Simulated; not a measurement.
**Predicting a coupling of NaVS2 from a short series in isotropic strain**

One exchange coupling of NaVS2 was computed for several values of isotropic strain. Fit a simple law to all rows but one, and predict the row left out.

Calculated with an electronic-structure code; PBEsol with U = 3.2 eV on V d; plane-wave spin-polarised DFT, collinear, PAW, exchange couplings from one run's states; PAW set soft_1.

### 1. The starting structure

It takes space group R-3m (No. 166, trigonal). Conventional cell: a = 3.599 Å, b = 3.599 Å, c = 19.383 Å, α = 90.00°, β = 90.00°, γ = 120.00°. Nearest to Na lie 6 S at 2.81 Å. Nearest to V lie 6 S at 2.47 Å. Nearest to S lie 3 V at 2.47 Å and 3 Na at 2.81 Å. Farther neighbours and most contacts between anions are not listed.

### 2. The reference run

Contents of input.yaml:

```yaml
crystal:
  lattice:
    - [1.7993010104, 1.0388269227, 6.4610546979]
    - [-1.7993010104, 1.0388269227, 6.4610546979]
    - [0.0, -2.0776538454, 6.4610546979]
  atoms:
    - { symbol: Na, position: [0.5, 0.5, 0.5] }
    - { symbol: V, position: [0.0, 0.0, 0.0], spin: 1.8 }
    - { symbol: S, position: [0.26437887, 0.26437887, 0.26437887] }
    - { symbol: S, position: [0.73562113, 0.73562113, 0.73562113] }
magnetization:
  spin_polarized: true
kpoints:
  mp_grid: { grid: [10, 10, 10] }
  band_path:
    path:
      - [0.0, 0.0, 0.0]
      - [0.5, 0.5, 0.5]
      - [0.8160992456, 0.1839007544, 0.5]
      - [0.5, -0.1839007544, 0.1839007544]
      - [0.5, 0.0, 0.0]
      - [0.0, 0.0, 0.0]
      - [0.3419503772, -0.3419503772, 0.0]
    npoints: 11
hamiltonian:
  xc: pbesol
  hubbard:
    sites: [{ species: V, l: d, u_eff: 3.2, starting_ns: occupation_matrices }]
    projectors: ortho-atomic
  pseudopotentials: { kind: paw, paw: { folder: soft_1 }, xc_functional: pbe }
scf:
  occupations: { method: fermi_dirac, width: 0.05 }
  lower_state_search: "off"
output:
  write_bands: true
  eigenstates:
    nscf_kmesh: { grid: [10, 10, 10] }
    top_band: c34
    exchange_couplings: { magnetic: [{ species: V }] }
checkpoint:
  read: ground.run
```

Command:

```bash
$ dft run input.yaml --threads 4 --pin off --max-ram 8192MiB --backend cpu --events-out ev --progress --plain --runs-dir out
```

Numbers of over 12 decimals in the logs are rounded to 6 here.

Log:

```text
[...]
k-point 0 ↑: bands = [... 13 lower, 5.2304, 5.2304, 6.5138, 6.9912, 6.9912, 8.3479, 10.1483, 10.1483, ... 1 higher]
  k-point 1 ↑: bands = [... 13 lower, 5.0690, 5.0931, 6.5634, 6.6211, 7.0192, 8.4265, 9.7451, 10.0586, ... 1 higher]
  k-point 2 ↑: bands = [... 13 lower, 4.5100, 4.8021, 6.0176, 6.5548, 6.9842, 8.5421, 9.3539, 9.9078, ... 1 higher]
  k-point 115 ↓: bands = [... 13 lower, 5.0718, 6.8823, 6.8823, 9.7161, 9.9180, 9.9180, 11.4647, 11.4647, ... 1 higher]
Occupation matrices written to <dir>
[key lines of the parts left out:]
SCF converged after 11 iterations
Magnetization: 2.0000 μB (18.0000 up, 16.0000 down)
Free energy (F): -6132.912124 eV
Fermi energy:    7.652495 eV
```

Wall time 2.9 min (4 threads of Intel Xeon Platinum 8488C (Sapphire Rapids), shared host); peak memory 1.9 GiB; 11 min of CPU time.

The state is ferromagnetic, the couplings are taken by the formula for constrained moments, and E = −Σ J_ij e_i·e_j over ordered pairs of unit vectors. The series follows the V–V pairs at 3.60 Å that are the strongest in this run. The other runs scale the cell and the atoms with it by 1 + ε, without relaxing, and converge the same order anew.

### 3. The series

| strain ε (%) | J (meV) | mean-field temperature (K) | largest moment (μB) | cheapest rotation on the mesh | gap |
| --- | --- | --- | --- | --- | --- |
| -4 | 1.192 | 47.1 | 1.71 | negative | open |
| -2 | ? | ? | ? | ? | ? |
| -1 | 1.351 | 43.4 | 1.80 | negative | open |
| 0 | 1.398 | 44.5 | 1.83 | negative | open |
| +1 | 1.464 | 46.2 | 1.86 | negative | open |
| +2 | 1.536 | 49.3 | 1.88 | negative | open |
| +4 | 1.645 | 57.5 | 1.94 | negative | open |

The cheapest rotation is the lowest energy of a small turn of the moments; a negative one marks a state that is not the lowest by its couplings. Wanted: J at strain ε = -2 %.

### 4. The fit

J is a net of several terms, and no law is assured; as a first guess try a power of the distance, |J| ∝ d^(−n), a straight line of ln|J| against ln(1 + ε): ln|J| = a + b ln(1 + ε), with n = −b.

| x = ln(1 + ε) | y = ln\|J\| | x − x̄ | y − ȳ | fit |
| --- | --- | --- | --- | --- |
| -0.04082 | 0.1756 | -0.0438 | -0.178 | 0.1749 |
| -0.01005 | 0.3008 | -0.0131 | -0.0524 | 0.3001 |
| 0 | 0.3350 | -0.00302 | -0.0182 | 0.3410 |
| 0.009950 | 0.3812 | 0.00693 | 0.0279 | 0.3815 |
| 0.01980 | 0.4292 | 0.0168 | 0.0759 | 0.4216 |
| 0.03922 | 0.4977 | 0.0362 | 0.144 | 0.5006 |

With x̄ = 0.003017 and ȳ = 0.3533, least squares gives b = Σ(x − x̄)(y − ȳ)/Σ(x − x̄)² = 4.069 and a = ȳ − b x̄ = 0.3410. At x = -0.02020 the line gives y = 0.2588, so J = 1.30 meV.

### 5. Outcome

| Property | Result |
| --- | --- |
| J predicted by the fit | 1.30 meV |
| J of the withheld run | 1.30 meV |
| mean-field temperature of the withheld run | 43.6 K |
| largest moment of the withheld run | 1.77 μB |
| its cheapest rotation and gap | negative, open |

**Reading.** The fit predicts 1.30 meV, and the withheld run gave 1.30 meV: a miss of under 1 %. The line holds the rows used within 1 % of J. The mean exponent is n = -4.1; between neighbouring rows it runs from -4.9 to -3.4. This coupling grows as the lattice expands, against what falling overlap alone would give. In 7 of the 7 runs the program gave no Tyablikov temperature (state not lowest). In every row the state is not the lowest by its own couplings, so another order may lie lower. Where the cheapest rotation is negative the state is not the lowest by its own couplings, or nearly so, and the mean-field temperature can be that of another order; the fit is made on J alone.

What this leaves open: Computed site moments are counted inside spheres whose size follows the cell. Atoms were strained with the cell and not relaxed. Temperatures are mean-field values for classical spins, which lie above the model's own transition. Against total energies, these couplings put the other orders at 9.5 meV («antiferro q=(0,0,1/2) +−», self-consistent 7.1) a magnetic atom above «ferro +» (free energies at a smearing of 0.05 eV; pairs out to 10.8 Å, the last 1 Å of which moves the sums by up to 0.12 meV; q in fractions of the reciprocal vectors of the smallest cell). The cell is a computed entry of a database, at its computed volume; whether it is the phase that this substance takes at low temperature was not checked, so the results belong to this structure alone. The program's own search for lower states was off in the run that this rests on.

[Logs and program files are shortened in this print: banners, set-up blocks, solver, clock and traceback lines can be left out without a mark of their own.]

[Logs are printed without paths, hosts, clocks, repeated set-up lines and the standing remarks that a program may print on its own settings, such as how far it seeks lower states.]

[Hosts, paths, dates, database ids (printed as entryN), source tags and the programs' standing remarks are cut or masked in the printed files.]

[Where a cell is said to come from a database of computed structures, the database is the Materials Project.]
